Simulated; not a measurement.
# What other settings do to the phonons of SnSe (Fm-3m), part 2 of 2

Which inputs matter for the phonons of SnSe (Fm-3m), and which break the run?

DFT LDA, scalar-relativistic, plane waves, norm-conserving pseudopotentials.

So far, highest frequency on the path or at a solved wavevector (cm⁻¹): step 3 (the dispersion) 144.

In doubt: the program warns that the response may not be converged on this k-mesh (step 5), which bears on dielectric and field responses.

## Step 4: Test: looser force threshold

The change under test: looser force threshold. Small displacements give small forces, which a loose threshold can swamp. Against the base run the input also has finite displacements, to which this key belongs, in place of linear response, in the unit cell, no typed dielectric and Born tensors and a cap on SCF iterations.

The input, input.yaml:

```yaml
crystal:
  lattice:
    - [0.0, 2.9489335389, 2.9489335389]
    - [2.9489335389, 0.0, 2.9489335389]
    - [2.9489335389, 2.9489335389, 0.0]
  atoms:
    - { symbol: Sn, position: [0.0, 0.0, 0.0] }
    - { symbol: Se, position: [0.5, 0.5, 0.5] }
kpoints:
  mp_grid: { grid: [12, 12, 12] }
hamiltonian:
  xc: lda
  pseudopotentials: { kind: nc }
scf:
  occupations: { method: fixed }
  max_iter: 100
output:
  eigenvalues: true
phonons:
  method: fd
  supercell: [1, 1, 1]
  dr2_threshold: 0.0001
  amplitude: 0.002
```

Started as:

```sh
$ dft run input.yaml --threads 4 --pin off --max-ram 7168MiB --backend cpu --events-out ev --progress --plain --runs-dir out
```

What it wrote:

```text
Warning: phonons.dr2_threshold = 1e-4 eV is looser than this run's default, which is 1e-7 eV or tighter. The error in the forces grows as the threshold's square root, so leave the key out unless less accurate forces are enough
[...]
Crystal: 2 atoms, lattice volume = 51.289 Å³
Basis set: ecut = 1170.089609 eV, 4645 PW (Γ)
Bands: 19, of which v1, the nominal top of the filled ones, is band 15 counted from 1 (14 counted from 0)
Symmetry: 48 space group operations
k-points: 72 of 1728
[...]
SCF iter   1: F=—  HF=-5436.866296 eV  |F-HF|=—  |Δ(HF+E_count)|=         —  Δρ=3.27e-2  dr2=6.21e-1  ethr=3.10e-3  ⟨swp⟩=4.9  Hψ=5579  notcnv=0  defer=123
[...]
SCF iter   6: F=-5436.617547 eV  HF=-5436.617547 eV  |F-HF|=1.56e-8  |Δ(HF+E_count)|=   7.50e-7  Δρ=1.50e-5  dr2=4.23e-8  ethr=1.42e-8  ⟨swp⟩=7.1  Hψ=6663  notcnv=0
SCF 1 converged in 6 iterations: F = -5436.617547 eV  dr2 = 4.23e-8
Symmetry: 8 space group operations
k-points: 163 of 1728 (time reversal used)
[...]
iter 1 solved again at ethr=6.91e-8 eV; its pass at ethr=3.10e-3 eV (dr2=2.07e-5 eV) is discarded
[...]
SCF iter   2: F=-5436.617546 eV  HF=-5436.617546 eV  |F-HF|=6.03e-8  |Δ(HF+E_count)|=   3.43e-7  Δρ=3.59e-5  dr2=2.59e-7  ethr=5.26e-9  ⟨swp⟩=6.2  Hψ=13024  notcnv=0
SCF 2 converged in 2 iterations: F = -5436.617546 eV  dr2 = 2.59e-7
[...]
SCF iter   2: F=-5436.617546 eV  HF=-5436.617546 eV  |F-HF|=2.97e-7  |Δ(HF+E_count)|=   2.06e-6  Δρ=5.12e-5  dr2=6.05e-7  ethr=2.09e-8  ⟨swp⟩=4.6  Hψ=14661  notcnv=0
SCF 3 converged in 2 iterations: F = -5436.617546 eV  dr2 = 6.05e-7
SCF converged after 6 iterations
Free energy (F): -5436.617547 eV
[...]
Internal energy: -5436.617547 eV  (E = F + TS)
E sigma→0 (E₀):  -5436.617547 eV
Fermi energy:    10.067147 eV
[...]
--- Band table (eV; the first three rows and the last of 72) ---
  k-point 0: bands = [... 11 lower, 5.0549, 7.7565, 7.7565, 7.7565, 14.5383, 14.5383, 14.5383, 15.9067]
  k-point 1: bands = [... 11 lower, 4.7134, 7.7654, 7.7654, 8.0318, 14.0432, 14.1270, 14.1270, 15.8999]
  k-point 2: bands = [... 11 lower, 3.9685, 7.7946, 7.7946, 8.5785, 13.1413, 13.3199, 13.3199, 15.9219]
  k-point 71: bands = [... 11 lower, 2.8942, 5.0110, 5.0110, 9.2971, 11.5432, 14.9358, 14.9358, 17.4856]
--- Phonons: 2 displaced members + reference (amplitude 0.002 Å, Σ member SCF iterations 4) ---
  symmetry images taken by strict's conditions (phonons.symmetry_images: auto; settled by no image being taken that strict refuses); asymmetry of the core-correction force 1.5e-14 eV/Å at the most on a site, 2.4e-14 eV/Å summed over every site of the supercell
  ASR residual: 1.009e-1 → 0.000e0 eV/Å²; symmetrization residual: 6.064e-3 eV/Å²
  largest component of a force at the reference: 1.8e-27 eV/Å
  ASR residual per site (eV/Å²): 1.01e-1 2.45e-2
  Γ frequencies (cm⁻¹): 0.00 0.00 0.00 38.34 38.34 38.34
[...]
```

The job ended after 14 s (4 threads of Arm Neoverse V2, shared host; peak memory 0.79 GiB; 53 s of CPU time).

The run finished. A setting was moved off its sound value on purpose, so it serves as a test and not as the result.

The fault put into the input: a force threshold too loose for the displacement.

## Step 5: Test: a typed displacement of 0.03 Å

The change under test: a typed displacement of 0.03 Å. A short step drowns in force noise and a long one picks up anharmonic terms. Against the base run the input also has finite displacements, to which this key belongs, in place of linear response, in a 2×2×2 supercell and no typed dielectric and Born tensors.

input.yaml, the sections that differ from step 4:

```yaml
scf:
  occupations: { method: fixed }
phonons:
  method: fd
  supercell: [2, 2, 2]
  temperatures: { t_max: 1000, t_step: 50 }
  qpath:
    path:
      - [[0.0, 0.0, 0.0], [0.5, 0.0, 0.5], [0.625, 0.25, 0.625]]
      - [[0.375, 0.375, 0.75], [0.0, 0.0, 0.0], [0.5, 0.5, 0.5], [0.5, 0.25, 0.75], [0.5, 0.0, 0.5]]
    npoints: 10
  amplitude: 0.03
# crystal, kpoints, hamiltonian, output: as in step 4
```

What it wrote:

```text
[...]
Crystal: 16 atoms, lattice volume = 410.313 Å³
Basis set: ecut = 1170.089609 eV, 37309 PW (Γ)
Bands: 144, of which v1, the nominal top of the filled ones, is band 120 counted from 1 (119 counted from 0)
Symmetry: 384 space group operations
k-points: 16 of 216
[...]
SCF iter   1: F=—  HF=-43492.940373 eV  |F-HF|=—  |Δ(HF+E_count)|=         —  Δρ=1.47e-7  dr2=2.49e-11  ethr=4.17e-12  ⟨swp⟩=3.0  Hψ=5797  notcnv=0
[...]
SCF iter   2: F=-43492.940373 eV  HF=-43492.940373 eV  |F-HF|=7.28e-12  |Δ(HF+E_count)|=  1.46e-11  Δρ=7.86e-8  dr2=7.33e-12  ethr=1.00e-12  ⟨swp⟩=3.3  Hψ=4808  notcnv=0
SCF 1 converged in 2 iterations: F = -43492.940373 eV  dr2 = 7.33e-12
Crystal: 2 atoms, lattice volume = 51.289 Å³
Basis set: ecut = 1170.089609 eV, 4645 PW (Γ), exchange–correlation on 96×96×96 points (8 copies of the dense FFT grid, shifted against one another)
Bands: 19, of which v1, the nominal top of the filled ones, is band 15 counted from 1 (14 counted from 0)
Symmetry: 48 space group operations
k-points: 163 of 1728 (irreducible under 8 space group operations, time reversal used)
[...]
SCF iter   1: F=—  HF=-5436.617678 eV  |F-HF|=—  |Δ(HF+E_count)|=         —  Δρ=1.41e-6  dr2=5.21e-10  ethr=6.08e-8  ⟨swp⟩=5.0  Hψ=24800  notcnv=0  defer=310
eigensolver tolerance schedule: the retry pair's looser diagonalisation over-reported the residual by 35005.69 of it (diagonalisation noise at 2.19 of the residual, at the tolerance the schedule requests for it); recorded, not acted on — ethr = c·dr2/N_el stays at c = 1.0e-1
[...]
SCF iter   2: F=—  HF=-5436.617547 eV  |F-HF|=—  |Δ(HF+E_count)|=   1.32e-4  Δρ=9.91e-7  dr2=6.81e-10  ethr=1.74e-12  ⟨swp⟩=4.6  Hψ=9788  notcnv=0  defer=307
[...]
SCF iter   4: F=-5436.617547 eV  HF=-5436.617547 eV  |F-HF|=3.09e-11  |Δ(HF+E_count)|=  2.36e-11  Δρ=3.73e-7  dr2=3.75e-11  ethr=1.00e-12  ⟨swp⟩=6.8  Hψ=10429  notcnv=0
SCF 2 converged in 4 iterations: F = -5436.617547 eV  dr2 = 3.75e-11
[...]
k-points: 349 of 4096 (irreducible under 8 space group operations, time reversal used)
[...]
SCF iter   5: F=-5436.616363 eV  HF=-5436.616363 eV  |F-HF|=3.64e-12  |Δ(HF+E_count)|=  4.64e-11  Δρ=6.74e-7  dr2=9.09e-11  ethr=1.00e-12  ⟨swp⟩=7.9  Hψ=31691  notcnv=0
SCF 3 converged in 5 iterations: F = -5436.616363 eV  dr2 = 9.09e-11
[...]
WARN: field response: the 16×16×16 k-mesh looks too coarse for the field response at k = (0.0625, 0.0000, -0.4375), direct gap 0.031 eV: take ε∞, Z* and everything formed from them as unconverged in the mesh. The response there varies over an interband length of 80.22 Å as this mesh's differences read it, which a coarse mesh reads short; the mesh's real-space period, 66.7 Å, is under 14 times that, 1123.1 Å: inside a basis, on 18×18×18 points, no mesh in reach settles the response, and the basis was left for a k-mesh; the unit cell's calculation goes to no denser one, since its bounds end there (phonons.dielectric has them); [rest of the remark cut]
Symmetry: 8 space group operations
k-points: 30 of 216 (time reversal used)
[...]
SCF iter   8: F=-43492.939088 eV  HF=-43492.939088 eV  |F-HF|=1.46e-11  |Δ(HF+E_count)|=  5.82e-11  Δρ=6.83e-8  dr2=1.93e-11  ethr=1.00e-12  ⟨swp⟩=5.3  Hψ=15846  notcnv=0
SCF 4 converged in 8 iterations: F = -43492.939088 eV  dr2 = 1.93e-11
[...]
SCF iter   8: F=-43492.938854 eV  HF=-43492.938854 eV  |F-HF|=5.82e-11  |Δ(HF+E_count)|=    0.00e0  Δρ=9.87e-8  dr2=6.06e-11  ethr=1.00e-12  ⟨swp⟩=5.2  Hψ=14831  notcnv=0
SCF 5 converged in 8 iterations: F = -43492.938854 eV  dr2 = 6.06e-11
the harmonic batch is solved at displacements of 0.015 Å and a dr2 threshold of 1.0e-9 eV too, to whose constants those of the typed 0.03 Å and 1.0e-9 eV are held (scf.occupations.method, Limitations)
SCF iter   1: F=—  HF=-43492.940373 eV  |F-HF|=—  |Δ(HF+E_count)|=         —  Δρ=1.47e-7  dr2=2.49e-11  ethr=4.17e-12  ⟨swp⟩=3.0  Hψ=5797  notcnv=0
SCF iter   2: F=-43492.940373 eV  HF=-43492.940373 eV  |F-HF|=7.28e-12  |Δ(HF+E_count)|=  1.46e-11  Δρ=7.86e-8  dr2=7.33e-12  ethr=1.00e-12  ⟨swp⟩=3.3  Hψ=4808  notcnv=0
SCF 6 converged in 2 iterations: F = -43492.940373 eV  dr2 = 7.33e-12
[...]
SCF iter   7: F=-43492.940052 eV  HF=-43492.940052 eV  |F-HF|=1.46e-11  |Δ(HF+E_count)|=  5.09e-11  Δρ=1.55e-7  dr2=9.73e-11  ethr=1.00e-12  ⟨swp⟩=4.0  Hψ=18888  notcnv=0
SCF 7 converged in 7 iterations: F = -43492.940052 eV  dr2 = 9.73e-11
[...]
SCF iter   7: F=-43492.939993 eV  HF=-43492.939993 eV  |F-HF|=6.55e-11  |Δ(HF+E_count)|=  1.09e-10  Δρ=1.10e-7  dr2=9.20e-11  ethr=1.00e-12  ⟨swp⟩=4.1  Hψ=17992  notcnv=0
SCF 8 converged in 7 iterations: F = -43492.939993 eV  dr2 = 9.20e-11
WARN: the harmonic batch is taken at displacements of 0.015 Å and a dr2 threshold of 1.0e-9 eV from here on, in place of the typed 0.03 Å and 1.0e-9 eV, a step that its levels, its solves or its constants may not bear out (scf.occupations.method, Limitations); of what is allowed (1 % of a squared frequency or a pattern's product, and what the solves leave) the two part by 1.81
[...]
SCF iter   1: F=—  HF=-43492.940373 eV  |F-HF|=—  |Δ(HF+E_count)|=         —  Δρ=1.47e-7  dr2=2.49e-11  ethr=2.34e-12  ⟨swp⟩=3.0  Hψ=5797  notcnv=0
SCF iter   2: F=-43492.940373 eV  HF=-43492.940373 eV  |F-HF|=1.46e-11  |Δ(HF+E_count)|=  1.46e-11  Δρ=7.83e-8  dr2=7.31e-12  ethr=1.00e-12  ⟨swp⟩=3.7  Hψ=6136  notcnv=0
SCF 9 converged in 2 iterations: F = -43492.940373 eV  dr2 = 7.31e-12
[...]
SCF iter   7: F=-43492.940292 eV  HF=-43492.940292 eV  |F-HF|=1.46e-11  |Δ(HF+E_count)|=  2.18e-11  Δρ=7.67e-8  dr2=2.49e-11  ethr=1.00e-12  ⟨swp⟩=5.1  Hψ=15780  notcnv=0
SCF 10 converged in 7 iterations: F = -43492.940292 eV  dr2 = 2.49e-11
[...]
SCF iter   7: F=-43492.940278 eV  HF=-43492.940278 eV  |F-HF|=2.18e-11  |Δ(HF+E_count)|=  1.46e-11  Δρ=5.58e-8  dr2=1.72e-11  ethr=1.00e-12  ⟨swp⟩=5.1  Hψ=15778  notcnv=0
SCF 11 converged in 7 iterations: F = -43492.940278 eV  dr2 = 1.72e-11
the harmonic batch is taken at displacements of 0.0075 Å and a dr2 threshold of 5.6e-10 eV from here on, in place of 0.015 Å and 1.0e-9 eV, a step that its levels, its solves or its constants may not bear out (scf.occupations.method, Limitations); of what is allowed (1 % of a squared frequency or a pattern's product, and what the solves leave) the two part by 0.40
SCF converged after 2 iterations
Free energy (F): -43492.940373 eV
[...]
Internal energy: -43492.940373 eV  (E = F + TS)
E sigma→0 (E₀):  -43492.940373 eV
Fermi energy:    10.067160 eV
[...]
--- Band table (eV; the first three rows and the last of 16) ---
  k-point 0: bands = [... 116 lower, 9.9456, 9.9456, 9.9456, 9.9456, 10.8262, 10.8262, 10.8262, 10.8262, ... 20 higher]
  k-point 1: bands = [... 116 lower, 9.7591, 9.7591, 9.7591, 9.8056, 10.5999, 10.5999, 10.5999, 11.0470, ... 20 higher]
  k-point 2: bands = [... 116 lower, 8.7207, 8.7207, 8.7207, 9.5070, 11.5659, 11.6929, 11.6929, 11.6929, ... 20 higher]
  k-point 15: bands = [... 116 lower, 9.2696, 9.2696, 9.4109, 9.4109, 11.2816, 11.2816, 11.3278, 11.3278, ... 20 higher]
[...]
ASR residual: 2.270e-4 → 0.000e0 eV/Å²; symmetrization residual: 8.147e-5 eV/Å²
  largest component of a force at the reference: 6.4e-27 eV/Å
  ASR residual per site (eV/Å²): 1.45e-4 2.27e-4
  Γ frequencies (cm⁻¹): 0.00 0.00 0.00 44.12 44.12 44.12
  Unit cell's response to a homogeneous field, on a k mesh of 16×16×16: 1 representative field direction (Σ response iterations 10)
  ε∞ (high-frequency dielectric tensor):
     7497.892527    -0.000000     0.000000
        0.000000  7497.892527    -0.000000
       -0.000000    -0.000000  7497.892527
  ε⁰ (static dielectric tensor): not given — the deck does not say what the cell's rigid motions are, and on a molecule in a box or a wire the rigid rotations would enter the sum over the modes at Γ. For a crystal or a slab, whose only rigid motions are the translations, set phonons.rigid_motions: translations.
  Born effective charges Z* (e; rows j = field, columns β = displacement):
    site 0:
       -28.03036    0.00000    0.00000
        -0.00000  -28.03036   -0.00000
        -0.00000   -0.00000  -28.03036
    site 1:
        28.03036   -0.00000    0.00000
         0.00000   28.03036    0.00000
         0.00000    0.00000   28.03036
  Z* charge neutrality: 7.140e-7 e pre-enforcement
  k-mesh period / interband length: 66.7 Å / 80.22 Å = 0.83 at k = (0.0625, 0.0000, -0.4375), direct gap 0.031 eV — UNDER 14: by this measure the k-mesh is too coarse for the response
  optical modes at Γ without the LO–TO term, one row a degenerate level:
      ω (cm⁻¹)  modes    IR ((D/Å)²/amu)
         44.12      3          1146.7025
  optical modes at Γ + LO–TO along q̂ = [1.0000, 0.0000, 0.0000]:
      ω (cm⁻¹)  modes    IR ((D/Å)²/amu)
         44.12      2           764.4683
         63.77      1           382.2342
  optical modes at Γ + LO–TO along q̂ = [0.0000, 1.0000, 0.0000]:
      ω (cm⁻¹)  modes    IR ((D/Å)²/amu)
         44.12      2           764.4683
         63.77      1           382.2342
  optical modes at Γ + LO–TO along q̂ = [0.0000, 0.0000, 1.0000]:
      ω (cm⁻¹)  modes    IR ((D/Å)²/amu)
         44.12      2           764.4683
         63.77      1           382.2342
[...]
```

Wall time 20 min (4 threads); peak memory 5.4 GiB.

Numbers from this step:

```yaml
atoms_in_the_supercell: 16
sum_rule_residual_before_enforcement: 2.27e-4 eV/Å²
miss_of_the_charge_sum_rule: 7.14e-7 e
mean_frequency: 92.6 cm⁻¹
debye_temperature_second_moment: 177 K
logarithmic_mean_frequency: 89.4 cm⁻¹
highest_optical_mode_at_the_zone_centre_no_lo_to_term: 44.12 cm⁻¹
lowest_optical_zone_centre_mode: 44.12 cm⁻¹
mean_high_frequency_dielectric_constant: 7498
largest_born_charge_third_of_the_trace: -28.03 e
top_of_the_zone_centre_spectrum_with_the_field: 63.77 cm⁻¹
zero_point_energy_per_atom: 17.22 meV
vibrational_entropy_at_300_k: 46.28 J/(mol atoms K)
```

Without the LO-TO term. Patterns of degenerate modes are one choice out of their space. Modes at Γ, with each element's share of the kinetic energy:

| mode | frequency (cm⁻¹) | symmetry | Sn % | Se % |
| --- | --- | --- | --- | --- |
| 1 | 0.0 | acoustic | 60 | 40 |
| 2 | 0.0 | acoustic | 60 | 40 |
| 3 | 0.0 | acoustic | 60 | 40 |
| 4 | 44.1 | T1u | 40 | 60 |
| 5 | 44.1 | T1u | 40 | 60 |
| 6 | 44.1 | T1u | 40 | 60 |

With finite displacements and a typed displacement of 0.03 Å in place of linear response, the modes at Γ move by less than 0.1 cm⁻¹. The program judged the typed step too long and went on with 0.0075 Å, as its log says.

## Step 6: Results

```yaml
highest_optical_mode_at_the_zone_centre_no_lo_to_term_base: 44.1 cm⁻¹
lowest_optical_zone_centre_mode_base: 44.1 cm⁻¹
highest_optical_mode_at_the_zone_centre_no_lo_to_term_a_typed_displacement_of_0p03_a: 44.1 cm⁻¹
lowest_optical_zone_centre_mode_a_typed_displacement_of_0p03_a: 44.1 cm⁻¹
```

Of the tests that ran, the largest move (5.7 cm⁻¹) comes with looser force threshold. With finite displacements and looser force threshold in place of linear response, the modes at Γ move by up to 5.7 cm⁻¹, and the result is not to be trusted. With finite displacements and a typed displacement of 0.03 Å in place of linear response, the modes at Γ move by less than 0.1 cm⁻¹. The program judged the typed step too long and went on with 0.0075 Å, as its log says. With the field response the log warns that the k mesh is coarse for the force constants too, so the frequencies may not be converged. The q mesh stands for a supercell only 8.3 Å across, so branches between the solved wavevectors are rough. In at least one run the field response is not settled by the k meshes in reach, so its dielectric tensor, Born charges and longitudinal modes are rough. Spin-orbit coupling is left out, which can matter for the heavy elements here. These are harmonic frequencies at zero temperature: anharmonic shifts, linewidths and thermal expansion are left out.

[Logs are printed without paths, hosts, clocks, repeated set-up lines and the standing remarks that a program may print on its own settings, such as how far it seeks lower states.]

[Hosts, paths, dates, database ids (printed as entryN), source tags and the programs' standing remarks are cut or masked in the printed files.]
